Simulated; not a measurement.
# As_Si (−1) in a 54-atom cell of SiC (F-43m), part 2 of 2

Aim: the structure, spin and electronic states of As_Si in SiC (F-43m) with charge −1. The model is a cell of 54 host atoms with 1 Si taken out and 1 As put in.

Plane-wave PAW DFT, PBE; relaxation and single points of a defect supercell at fixed charge in a uniform background.

So far: The starting structure; Relaxation, PBE.

## Step 3: Single point on the relaxed structure

Level of this step: plane-wave PAW DFT, PBE; single point of a charged defect supercell on the structure relaxed with PBE; PAW set soft_1.

Defect states can disperse in a cell of this size, so the energy is taken again at a 2×2×2 shifted mesh, on the relaxed structure. This run also reports how far each state near the gap is spread.

The sampling is now a 2×2×2 shifted mesh.

Input file qm1.point/input.yaml:

```yaml
crystal:
  checkpoint: "../qm1.relax_smeared.run"
  host: checkpoint
total_charge: -1
basis:
  ecutwfc: 420
  xc_grid: 2
hamiltonian:
  xc: pbe
  pseudopotentials: { kind: paw, paw: { folder: soft_1 } }
kpoints:
  mp_grid: { grid: [2, 2, 2], shift: [0.5, 0.5, 0.5] }
scf:
  occupations: { method: fermi_dirac, width: 0.01 }
  max_iter: 60
output:
  forces: true
  eigenvalues: true
  charged_corrections:
    epsilon: 7.06
    static_epsilon: 10.43
    defect_position: [0.333333, 0.666667, 0.666667]
  eigenstates: { localisation: true }
  populations: true
  band_densities: [{ bands: [v1, v1] }, { bands: [c1, c1] }]
  write_density: true
  write_potential: true
  volumetric_format: npy
checkpoint:
  read: "../qm1.relax_smeared.run"
  write: "../qm1.point.run"
  compress: false
  write_wavefunctions: false
  write_every: 100000
```

Command:

```console
dft run input.yaml --threads 4 --pin off --max-ram 7536MiB --backend cpu --events-out ev --progress --plain --runs-dir out
```

Numbers of over 12 decimals in the logs are rounded to 6 here.

Log:

```text
[...]
Warning: the atoms were moved onto the symmetric positions of the space group found under crystal.symmetry.tolerance 1.0e-5 (fractional; [...]
Warning: crystal.symmetry: narrowed to the stabiliser of the k-point mesh — unitary ops 2 → 1; [...]
Warning: checkpoint.read: the run can stay near the saved state's solution: 13 site(s) moved relative to the saved geometry (max |Δs| = 4.795e-6 fractional); [...]
crystal.checkpoint: the structure is that of <dir>, a `relax` run, at its step 18: its result, under pbe at a charge of -1 e; 54 atoms read, 0 with a starting moment; crystal.structure_sha256 for this input is
[...]
Crystal: 54 atoms, lattice volume = 566.950 Å³
Basis set: ecut = 420 eV, 11017 PW (Γ), exchange–correlation on 128×128×128 points (8 copies of the dense FFT grid, shifted against one another)
Bands: 168, of which v1, the nominal top of the filled ones, is band 114 counted from 1 (113 counted from 0)
Symmetry: 1 space group operations
k-points: 4 of 8 (time reversal used)
[...]
iter 1 solved again at ethr=6.56e-4 eV; its pass at ethr=3.10e-3 eV (dr2=1.49e0 eV) is discarded
[...]
SCF iter   8: F=-28158.732439 eV  HF=-28158.732439 eV  |F-HF|=1.78e-8  |Δ(HF+E_count)|=   1.48e-7  Δρ=2.67e-6  dr2=3.75e-8  ethr=4.39e-11  ⟨swp⟩=12.8  Hψ=5024  notcnv=0
SCF 1 converged in 8 iterations: F = -28158.732439 eV  dr2 = 3.75e-8
[...]
SCF converged after 8 iterations
Free energy (F): -28158.732439 eV
[...]
Internal energy: -28158.732439 eV  (E = F + TS)
E sigma→0 (E₀):  -28158.732439 eV
Fermi energy:    11.585923 eV
[...]
--- Forces (eV/Å), atoms counted from 1 ---
  atom   1  Si    -0.17955379     0.13409082    -0.17220110
  atom   2  C     -0.01865842     0.04804961     0.08387825
  [... 2 atoms left out ...]
  atom   5  Si     0.90703478    -0.95686673    -0.70621404
  [... 12 atoms left out ...]
  atom  18  C      0.18336026    -0.05401766    -0.06696389
  [... 2 atoms left out ...]
  atom  21  Si    -0.70874142    -0.95484290     0.90576917
  [... 1 atom left out ...]
  atom  23  Si     0.95919550     0.69446769     0.95994808
  [... 5 atoms left out ...]
  atom  29  Si    -0.10836899    -0.56153245    -0.10816766
  atom  30  C      0.45254454    -0.31269374     0.44941744
  [... 3 atoms left out ...]
  atom  34  C     -0.06779646    -0.05700975     0.18537157
  atom  35  As    -1.53371433     1.39978390    -1.52637907
  atom  36  C      0.11234924     0.12513953     0.11142842
  [... 10 atoms left out ...]
  atom  47  Si    -0.08880778     0.08845068     0.45640726
  [... 7 atoms left out ...]
  max |Σ_I F_I| component: 5.28e-5 eV/Å
--- Charged-cell corrections in eV (Makov–Payne, q = -1.000 e, ε = 7.060 of the electrons, 10.430 with the ions) ---
[...]
E_corr1          = +0.355884  (monopole, q²α_M/2εL)
  F Makov-Payne    = n/a  (the rows are of the electrons' constant alone; dft place-levels tells what screens the charge)
[...]
--- Band table (eV) ---
[...]
[... further k-points left out ...]
--- Löwdin populations: 54 sites ---
  site symbol       q [e]
     0     Si      3.0252
     1      C      4.9309
  [... 2 atoms left out ...]
     4     Si      3.0440
  [... 12 atoms left out ...]
    17      C      4.8732
  [... 2 atoms left out ...]
    20     Si      3.0440
  [... 1 atom left out ...]
    22     Si      3.0411
  [... 5 atoms left out ...]
    28     Si      3.0349
    29      C      4.9005
  [... 3 atoms left out ...]
    33      C      4.8731
    34     As     13.9600
    35      C      4.8741
  [... 10 atoms left out ...]
    46     Si      3.0350
  [... 7 atoms left out ...]
  spilling = 0.009978 (of n_electrons = 228.000000)
--- Band densities, each state counted as filled ---
  window                                       electrons  max residual (eV)  cut levels
  bands: [v1, v1]                               2.000000             1.9e-9           0
  bands: [c1, c1]                               2.000000             4.2e-4           0
```

Run time: 35 s. Hardware: 4 threads of Arm Neoverse V1, shared host; peak memory 2 GiB; 2.2 min of CPU time.

Under PBE at a 2×2×2 shifted mesh the largest force component on this structure is 1.53 eV/Å, so it isn't at rest in these settings.

States next to the filling edge at the first k-point, on the run's own zero (eigenstates.tsv). The participation number counts the atoms that a state is spread over, of 54; bands count from 0.

```csv
spin,band,energy (eV),occupation,participation,largest share on,share
both,108,8.708,2.00,37.7,C44,0.05
both,109,8.820,2.00,38.1,C20,0.05
both,110,8.858,2.00,37.3,C30,0.06
both,111,9.329,2.00,38.5,C44,0.04
both,112,9.356,2.00,39.7,C30,0.04
both,113,11.278,2.00,25.3,As35,0.13
both,114,11.894,0.00,49.0,As35,0.03
both,115,11.946,0.00,50.1,Si15,0.03
both,116,12.236,0.00,42.5,As35,0.05
both,117,12.431,0.00,38.7,As35,0.07
both,118,12.661,0.00,50.5,Si17,0.03
```

Under PBE at the first k-point of a 2×2×2 shifted mesh, the highest filled state is spread over 25 of 54 atoms, and the lowest empty one, 0.62 eV above it, is spread over 49 of 54 atoms.

Valence electrons by atom (Löwdin), nearest atoms first, with the excess over far atoms of the same element, which can also hold differences between inequivalent host sites (the log counts sites from 0):

```csv
atom,distance from the centre (Å),electrons,excess
As35,0.25,13.960,-
C30,1.93,4.901,-0.033
C34,1.96,4.873,-0.060
C36,1.97,4.874,-0.059
C18,1.98,4.873,-0.060
Si21,3.05,3.044,0.017
Si23,3.05,3.041,0.014
Si5,3.06,3.044,0.017
```

Smooth density of the highest filled band in the ac plane at fractional y = 0.667, through the centre, with atoms of Si and As within 0.45 Å of it.

Values in units of 1e-2 Å⁻³, 13 rows by 16 columns, each cell a mean:
```
0.4 0.3 0.4 0.4 0.5 0.3 0.7 1.0 0.6 0.5 0.3 0.1 0.3 0.5 0.9 1.3
1.0 0.3 0.5 0.6 0.6 0.4 0.4 1.2 1.2 0.8 0.4 0.1 0.2 0.4 1.0 1.4
1.1 0.4 0.8 0.9 0.8 0.7 0.5 0.6 1.2 1.2 0.6 0.2 0.2 0.2 0.6 1.3
0.4 0.2 0.6 1.0 1.0 0.7 0.9 0.6 0.3 0.5 0.4 0.1 0.2 0.2 0.2 0.4
0.1 0.2 0.4 0.7 1.1 0.7 0.8 0.8 0.5 0.4 0.3 0.1 0.4 0.5 0.5 0.4
0.2 0.2 0.3 0.5 0.7 1.0 1.1 0.9 0.6 0.5 0.4 0.1 0.3 0.5 0.5 0.5
0.2 0.2 0.3 0.3 0.4 0.5 0.8 0.8 0.6 0.4 0.3 0.3 0.3 0.3 0.4 0.4
0.1 0.2 0.2 0.2 0.2 0.2 0.2 0.4 0.3 0.3 0.3 0.2 0.2 0.2 0.2 0.3
0.1 0.2 0.2 0.3 0.3 0.1 0.6 1.2 1.3 1.1 0.4 0.1 0.2 0.3 0.3 0.2
0.2 0.2 0.4 0.5 0.6 0.4 0.3 1.0 1.2 1.3 0.9 0.2 0.4 0.6 0.6 0.6
0.2 0.2 0.3 0.4 0.5 0.4 0.2 0.2 0.5 0.6 0.4 0.1 0.3 0.5 0.6 0.5
0.2 0.3 0.3 0.2 0.4 0.3 0.2 0.2 0.2 0.2 0.2 0.1 0.2 0.3 0.4 0.4
0.1 0.2 0.3 0.2 0.2 0.1 0.2 0.2 0.2 0.2 0.1 0.1 0.2 0.2 0.3 0.2
```
Columns run along a (9.3 Å), rows up along c (9.3 Å). Atoms in or near the plane, at fractional coordinates: Si at (0.00, 0.00), Si at (0.00, 0.33), Si at (0.00, 0.67), Si at (0.33, 0.00), Si at (0.33, 0.33), As at (0.32, 0.66), Si at (0.67, 0.00), Si at (0.67, 0.33), Si at (0.67, 0.67).

Smooth density of the lowest empty band in the ac plane at fractional y = 0.667, through the centre, with atoms of Si and As within 0.45 Å of it.

Ten steps, logarithmic in the rise over the least value, from '0' (0.09 × 1e-2 Å⁻³) to '9' (1.35 × 1e-2 Å⁻³), each cell a mean:
```
35787777658887777435534677
74788888758999887655556788
86678888766999987655566789
98778888876899998656666899
99888888889899998656766899
98889888999988899756776789
87678889999997577646766567
45678889789987665447777764
36888899989888887547888887
54788999988888888636888888
53688999888888887643678887
65678898889988887654567777
56777788878888888766666776
56776678766887678755555666
44666335657898655533333344
23556654358999874135554311
04666787648999987447776654
14677888756899887536887765
32567888865677776315777776
43567788876666654135667876
53566788877776554357766787
53565468876666555567776677
43565325654555554456654455
04666665335666664245420232
```
Columns run along a (9.3 Å), rows up along c (9.3 Å). Atoms in or near the plane, at fractional coordinates: Si at (0.00, 0.00), Si at (0.00, 0.33), Si at (0.00, 0.67), Si at (0.33, 0.00), Si at (0.33, 0.33), As at (0.32, 0.66), Si at (0.67, 0.00), Si at (0.67, 0.33), Si at (0.67, 0.67).

Valence density in the ac plane at fractional y = 0.667, through the centre, with atoms of Si and As within 0.45 Å of it. It is the smooth field of the valence electrons, not physical close to the nuclei.

Values in e/Å³, 13 rows by 16 columns, each cell a mean:
```
 0  0  0  0  0  0  0  0  0  0  0  0  0  0  0  0
 1  1  0  0  0  0  1  0  0  0  0  1  1  0  0  0
 1  1  1  0  0  0  1  1  1  0  0  1  1  1  0  0
 0  1  1  1  3  6  1  1  1  0  0  1  1  1  1  0
 0  0  0  0  2 13  4  0  0  0  0  0  0  0  0  0
 1  1  0  0  0  1  1  0  0  0  0  1  0  0  0  0
 1  1  1  0  0  0  1  1  0  0  0  1  1  0  0  0
 1  1  1  1  0  0  1  1  1  0  0  1  1  1  1  0
 0  0  0  0  0  0  0  0  0  0  0  0  0  0  0  0
 0  0  0  0  0  0  0  0  0  0  0  0  0  0  0  0
 1  1  0  0  0  0  1  1  0  0  0  1  1  0  0  0
 1  1  1  1  0  0  1  1  1  0  0  1  1  1  0  0
 0  1  1  1  0  0  1  1  1  0  0  0  1  1  1  0
```
Columns run along a (9.3 Å), rows up along c (9.3 Å). Atoms in or near the plane, at fractional coordinates: Si at (0.00, 0.00), Si at (0.00, 0.33), Si at (0.00, 0.67), Si at (0.33, 0.00), Si at (0.33, 0.33), As at (0.32, 0.66), Si at (0.67, 0.00), Si at (0.67, 0.33), Si at (0.67, 0.67).

From the caveats of place-levels on the PBE run of this state at a 2×2×2 shifted mesh, each cut to its opening words:

- charge −1: it parts from the run at its places by a charge that spreads by about 2.6 Å along one vector (1.3 Å or more is wide), by its potential at epsilon 7.06, taken [...]
- charge −1: the host's ions (past the first shell or, of a walk that freed a part, those that it held) aren't shown at rest: they stand up to 0.072 Å off their sites, 0.37 [...]

## Step 4: Summary of results

| Quantity | Value |
| --- | --- |
| charge | −1 |
| total moment | none, the run has no spin polarisation |
| energy gained in the first finished relaxation of this state as set up | 1.88 eV, from the randomly displaced start |
| largest displacement from the ideal sites | 0.25 Å |
| neighbours of As35 | C 1.90, C 1.90, C 1.90, C 2.18, Si 2.85, Si 2.85, Si 2.85 Å |
| move of As35 off its site | 0.25 Å |
| highest filled state at the first k-point | spread over 25 of 54 atoms |
| lowest empty state at the first k-point | 0.62 eV above it, spread over 49 of 54 atoms |

In words: At charge −1 the cell relaxes by 1.88 eV from its start (a figure that depends in part on that start) in its first finished relaxation; after the last one (PBE) atoms stand up to 0.25 Å from the ideal sites; at the first k-point the highest filled state is spread over 25 of 54 atoms and the lowest empty one lies 0.62 eV above it. place-levels (PBE) holds charge −1 at 0 μB (lowest) and 2 μB (0.13 eV over the lowest). The energy fell by 1.880 eV from the randomly displaced start; against the sites as typed, As35 ends farthest off, by 0.25 Å, once the mean shift is taken out. Against a neutral run at the same places, place-levels reads the difference in charge as wide (2.63 Å where it is widest against the cell, wide from 1.31 Å); the carrier so read can be that of either run. Limits: PBE makes the gap too small and tends to spread out bound carriers; force components of up to 1.53 eV/Å remain in a run at the final settings.

[Logs are printed without paths, hosts, clocks, repeated set-up lines and the standing remarks that a program may print on its own settings, such as how far it seeks lower states.]

[Hosts, paths, dates, database ids (printed as entryN), source tags and the programs' standing remarks are cut or masked in the printed files.]

[A defect's name tells the site on which it was built; relaxed atoms can leave that site.]

[For some hosts the program warned that the k-mesh of the response run may be too coarse for force constants and the static dielectric constant; such warnings are not shown here.]
